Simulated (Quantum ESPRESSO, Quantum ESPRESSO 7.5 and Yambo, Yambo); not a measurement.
# A GW chain in Yambo: AgBr (Bromargyrite)

How does a plane-wave GW calculation on AgBr (Bromargyrite) run from the first input to the gap?

Calculated with Quantum ESPRESSO 7.5 and Yambo 5.3.0; PBE and many-body steps on it, plane waves.

Most raw output is cut from this account.

## (1) The structure

It takes space group Fm-3m (No. 225, cubic). Conventional cell: a = 5.774 Å, b = 5.774 Å, c = 5.774 Å, α = 90.00°, β = 90.00°, γ = 90.00°. Ag has 6 Br at 2.89 Å nearest. Nearest to Br lie 6 Ag at 2.89 Å. Farther neighbours and most contacts between anions are not listed.

The cell and positions come from the Crystallography Open Database and are kept as given unless a step says otherwise.

## (2) Ground state

This step: Quantum ESPRESSO 7.5; DFT, PBE, plane waves, norm-conserving pseudopotentials.

The ground-state density comes first.

pw.in reads:

```
&control
  calculation = 'scf'
  prefix = 'x'
  outdir = 'o'
  pseudo_dir = 'pseudo'
/
&system
  ibrav = 0
  nat = 2
  ntyp = 2
  ecutwfc = 76.0
  nbnd = 23
  force_symmorphic = .true.
/
&electrons
  conv_thr = 1e-10
  electron_maxstep = 80
  mixing_beta = 0.5
/
ATOMIC_SPECIES
  Ag 107.87 Ag.upf
  Br 79.904 Br.upf
CELL_PARAMETERS angstrom
  0.0000000000 2.8872500000 2.8872500000
  2.8872500000 0.0000000000 2.8872500000
  2.8872500000 2.8872500000 0.0000000000
ATOMIC_POSITIONS crystal
  Ag 0.0000000000 0.0000000000 0.0000000000
  Br 0.5000000000 0.5000000000 0.5000000000
K_POINTS automatic
  6 6 6 0 0 0
```

Started as:

```bash
OMP_NUM_THREADS=1 mpirun -n 4 pw.x -nk 4 -in pw.in > pw.out
```

The job ended after 7.1 s (4 MPI ranks of Arm Neoverse V1, shared host; peak memory 0.26 GiB; 28 s of CPU time).

This step gave:

```yaml
total_energy: -7902.6711 eV
gap: 0.6765 eV
k_of_the_valence_top: 0, 0, -0.5
k_of_the_conduction_bottom: 0, 0, 0
least_direct_gap: 2.544 eV
```

The gap is indirect, with the least direct gap 1.87 eV higher.

## (3) Bands along the symmetry lines

The cheap functional maps the bands first; the places of the edges decide which points the dearer methods must see.

pw.in reads:

```
&control
  calculation = 'bands'
  prefix = 'x'
  outdir = 'o'
  pseudo_dir = 'pseudo'
/
&system
  ibrav = 0
  nat = 2
  ntyp = 2
  ecutwfc = 76.0
  nbnd = 24
  force_symmorphic = .true.
/
&electrons
  conv_thr = 1e-9
  electron_maxstep = 80
  diago_full_acc = .true.
  diago_thr_init = 5e-6
/
ATOMIC_SPECIES
  Ag 107.87 Ag.upf
  Br 79.904 Br.upf
CELL_PARAMETERS angstrom
  0.0000000000 2.8872500000 2.8872500000
  2.8872500000 0.0000000000 2.8872500000
  2.8872500000 2.8872500000 0.0000000000
ATOMIC_POSITIONS crystal
  Ag 0.0000000000 0.0000000000 0.0000000000
  Br 0.5000000000 0.5000000000 0.5000000000
K_POINTS crystal
  50
  0.00000000 0.00000000 0.00000000 1
  0.06250000 0.00000000 0.06250000 1
  0.12500000 0.00000000 0.12500000 1
  0.18750000 0.00000000 0.18750000 1
  0.25000000 0.00000000 0.25000000 1
  0.31250000 0.00000000 0.31250000 1
  0.37500000 0.00000000 0.37500000 1
  0.43750000 0.00000000 0.43750000 1
  0.50000000 0.00000000 0.50000000 1
  0.51562500 0.03125000 0.51562500 1
  0.53125000 0.06250000 0.53125000 1
  0.54687500 0.09375000 0.54687500 1
  0.56250000 0.12500000 0.56250000 1
  0.57812500 0.15625000 0.57812500 1
  0.59375000 0.18750000 0.59375000 1
  0.60937500 0.21875000 0.60937500 1
  0.62500000 0.25000000 0.62500000 1
  0.37500000 0.37500000 0.75000000 1
  0.32812500 0.32812500 0.65625000 1
  0.28125000 0.28125000 0.56250000 1
  0.23437500 0.23437500 0.46875000 1
  0.18750000 0.18750000 0.37500000 1
  0.14062500 0.14062500 0.28125000 1
  0.09375000 0.09375000 0.18750000 1
  0.04687500 0.04687500 0.09375000 1
  0.00000000 0.00000000 0.00000000 1
  0.06250000 0.06250000 0.06250000 1
  0.12500000 0.12500000 0.12500000 1
  0.18750000 0.18750000 0.18750000 1
  0.25000000 0.25000000 0.25000000 1
  0.31250000 0.31250000 0.31250000 1
  0.37500000 0.37500000 0.37500000 1
  0.43750000 0.43750000 0.43750000 1
  0.50000000 0.50000000 0.50000000 1
  0.50000000 0.46875000 0.53125000 1
  0.50000000 0.43750000 0.56250000 1
  0.50000000 0.40625000 0.59375000 1
  0.50000000 0.37500000 0.62500000 1
  0.50000000 0.34375000 0.65625000 1
  0.50000000 0.31250000 0.68750000 1
  0.50000000 0.28125000 0.71875000 1
  0.50000000 0.25000000 0.75000000 1
  0.50000000 0.21875000 0.71875000 1
  0.50000000 0.18750000 0.68750000 1
  0.50000000 0.15625000 0.65625000 1
  0.50000000 0.12500000 0.62500000 1
  0.50000000 0.09375000 0.59375000 1
  0.50000000 0.06250000 0.56250000 1
  0.50000000 0.03125000 0.53125000 1
  0.50000000 0.00000000 0.50000000 1
```

Run time: 5.3 s. Hardware: 4 MPI ranks; peak memory 0.23 GiB.

This step gave:

* gap: 0.6765 eV
* k of the valence top: 0.5, 0.5, 0.5
* k of the conduction bottom: 0, 0, 0
* least direct gap: 2.544 eV

The gap is 0.676 eV, as in the run before at this level.

Electronic bands along the path, in eV, zero at the top of the highest filled band:

```csv
point,band 15,band 16,band 17,band 18,band 19,band 20,band 21,band 22
Γ,-2.72,-1.87,-1.87,-1.87,0.68,9.93,9.93,9.93
halfway,-2.64,-1.81,-1.81,-1.60,3.25,6.69,7.86,9.49
X,-2.57,-2.33,-2.33,-2.24,1.64,7.09,9.00,10.97
halfway,-2.34,-2.28,-2.08,-1.93,2.05,7.10,8.75,10.34
U,-2.38,-2.16,-1.97,-1.17,2.98,6.84,8.21,9.15
jump to K,-2.38,-2.16,-1.97,-1.17,2.98,6.84,8.21,9.15
halfway,-2.49,-2.00,-1.74,-0.20,3.75,6.49,7.50,7.83
Γ,-2.72,-1.87,-1.87,-1.87,0.68,9.93,9.93,9.93
halfway,-2.58,-2.25,-0.74,-0.74,2.86,7.17,8.25,8.25
L,-2.43,-2.09,0.00,0.00,3.79,6.49,6.81,6.81
halfway,-2.42,-2.14,-1.17,-0.59,4.48,5.27,7.84,7.90
W,-2.32,-2.23,-2.23,-1.48,3.76,7.15,7.68,7.68
halfway,-2.33,-2.33,-2.27,-1.72,2.47,7.18,8.53,9.07
X,-2.57,-2.33,-2.33,-2.24,1.64,7.09,9.00,10.97
```

## (4) Empty states on the mesh, 4×4×4 mesh, 127 bands

The sums over transitions need many empty states on a uniform mesh; this step solves for them.

pw.in reads:

```
&control
  calculation = 'nscf'
  prefix = 'x'
  outdir = 'o'
  pseudo_dir = 'pseudo'
/
&system
  ibrav = 0
  nat = 2
  ntyp = 2
  ecutwfc = 76.0
  nbnd = 127
  force_symmorphic = .true.
/
&electrons
  conv_thr = 1e-9
  electron_maxstep = 80
  diago_full_acc = .true.
  diago_thr_init = 5e-6
/
ATOMIC_SPECIES
  Ag 107.87 Ag.upf
  Br 79.904 Br.upf
CELL_PARAMETERS angstrom
  0.0000000000 2.8872500000 2.8872500000
  2.8872500000 0.0000000000 2.8872500000
  2.8872500000 2.8872500000 0.0000000000
ATOMIC_POSITIONS crystal
  Ag 0.0000000000 0.0000000000 0.0000000000
  Br 0.5000000000 0.5000000000 0.5000000000
K_POINTS automatic
  4 4 4 0 0 0
```

Wall time 8.4 s (4 MPI ranks); peak memory 0.35 GiB; 33 s of CPU time.

This step gave:

| Property | Result |
| --- | --- |
| gap | 0.6765 eV |
| k of the valence top | 0, 0, -0.5 |
| k of the conduction bottom | 0, 0, 0 |
| least direct gap | 2.544 eV |
| k points computed | 8 |
| lowest point of the top converged band, above the valence top | 89.1805 eV |

On this mesh the gap is 0.676 eV.

## (5) Conversion and set-up

This step: Yambo 5.3.0; conversion and set-up on PBE, plane waves, norm-conserving pseudopotentials.

The states are converted to the many-body program's format and the q mesh is built.

Started as:

```bash
(cd o/x.save; p2y > p2y.log; mv SAVE ../..); yambo > setup.log
```

## (6) Screening and self-energy, 4×4×4 mesh, 127 bands, screening to 197.3 eV

Now the one-shot GW correction: screening in the RPA, then the self-energy of the levels asked for.

This step: G0W0 on PBE, plane waves, norm-conserving pseudopotentials.

gw1.in reads:

```
HF_and_locXC
gw0
dyson
ppa
em1d
rim_cut
RandQpts= 1000000
RandGvec= 1 RL
EXXRLvcs= 76 Ry
VXCRLvcs= 304 Ry
Chimod= "HARTREE"
% BndsRnXp
 1 | 127 |
%
NGsBlkXp= 14.5 Ry
% LongDrXp
 1 | 1 | 1 |
%
% GbndRnge
 1 | 127 |
%
DysSolver= "n"
ExtendOut
PPAPntXp= 27.21138 eV
% QPkrange
 3 | 3 | 17 | 20 |
 1 | 1 | 17 | 20 |
%
```

Started as:

```bash
OMP_NUM_THREADS=1 mpirun -n 4 yambo -F gw1.in -J gw1 -C gw1 > gw1.log
```

Numbers from this step:

```yaml
g0w0_gap_on_the_points_computed: 2.043 eV
starting_gap_on_the_mesh: 0.6765 eV
k_of_the_valence_top: 0, 0, -0.5
k_of_the_conduction_bottom: 0, 0, 0
least_direct_g0w0_gap_on_the_computed_points: 4.433 eV
z_at_the_valence_top: 0.8019
z_at_the_conduction_bottom: 0.8281
```

The gap on the mesh goes from 0.68 eV to 2.04 eV, a correction of +1.37 eV.

Limits: finite bands, cutoff and mesh; d shell near the gap, gap tends to lie low; no spin-orbit coupling; coarse k mesh. v1 is the top filled band, c1 the lowest empty one. The levels before and after the correction (eV, zero at the valence-band top of each column):

```
           conduction bottom  valence top
Kohn-Sham               0.68         0.00
     G0W0               2.04         0.00
```

```
                      level  energy (eV)
Kohn-Sham           Γ v2-v1       -1.868
Kohn-Sham              Γ c1        0.676
Kohn-Sham              Γ c2        9.933
Kohn-Sham  (0 0 -0.5) v2-v1        0.000
Kohn-Sham     (0 0 -0.5) c1        3.790
Kohn-Sham     (0 0 -0.5) c2        6.489
     G0W0           Γ v2-v1       -2.390
     G0W0              Γ c1        2.043
     G0W0              Γ c2       11.866
     G0W0  (0 0 -0.5) v2-v1        0.000
     G0W0     (0 0 -0.5) c1        5.141
     G0W0     (0 0 -0.5) c2        7.977
```

## (7) Where the time went

Times are wall times on the hardware named with each run, good to a factor of about two.

```
                          step     time  memory (GiB)
                  ground state    7.1 s          0.26
bands along the symmetry lines    5.3 s          0.23
      empty states on the mesh    8.4 s          0.35
```

## (8) Outcome

```json
{
 "PBE gap": "0.68 eV, indirect",
 "G0W0 gap on the mesh": "2.04 eV",
 "GW settings": "4×4×4 mesh, 127 bands, screening to 197.3 eV, Godby-Needs plasmon pole",
 "known limits": "not at the basis limit; d shell near the gap, gap tends to lie low; no spin-orbit coupling; coarse k mesh"
}
```

G0W0 moves the gap on the mesh from 0.68 eV to 2.04 eV (+1.37 eV), with Z of 0.80 and 0.83 at the edges. Only 2 of the mesh's irreducible points were corrected, so a valley elsewhere could overtake. The dearest step here is «screening and self-energy». Bands and cutoff are finite, so the gap is not at the basis limit. The miss can reach some tenths of an eV and take either sign; the mesh is an error of its own. In the G0W0 run levels were corrected at 2 k points alone, so a gap called «on the mesh» is the least over those, and an edge elsewhere would be missed. The 4×4×4 mesh is coarse for this cell, which bears on the long-range parts of exchange and screening. A d shell, filled or nearly so, lies near the gap. One-shot GW converges very slowly in bands there, not always from below, and on a semilocal start the gap tends to come out low; starts rich in exact exchange can overshoot instead. The many-body steps are scalar-relativistic: spin-orbit coupling is not in them.

[Paths, hosts, dates, memory and timing lines, banners, echoed tables and standing remarks are left out of the program output.]

[Logs are printed without paths, hosts, clocks, repeated set-up lines and the standing remarks that a program may print on its own settings, such as how far it seeks lower states.]

[Runs of the session that timed out or met a known fault of the program may be left out.]

[Hosts, paths, dates, database ids (printed as entryN), source tags and the programs' standing remarks are cut or masked in the printed files.]
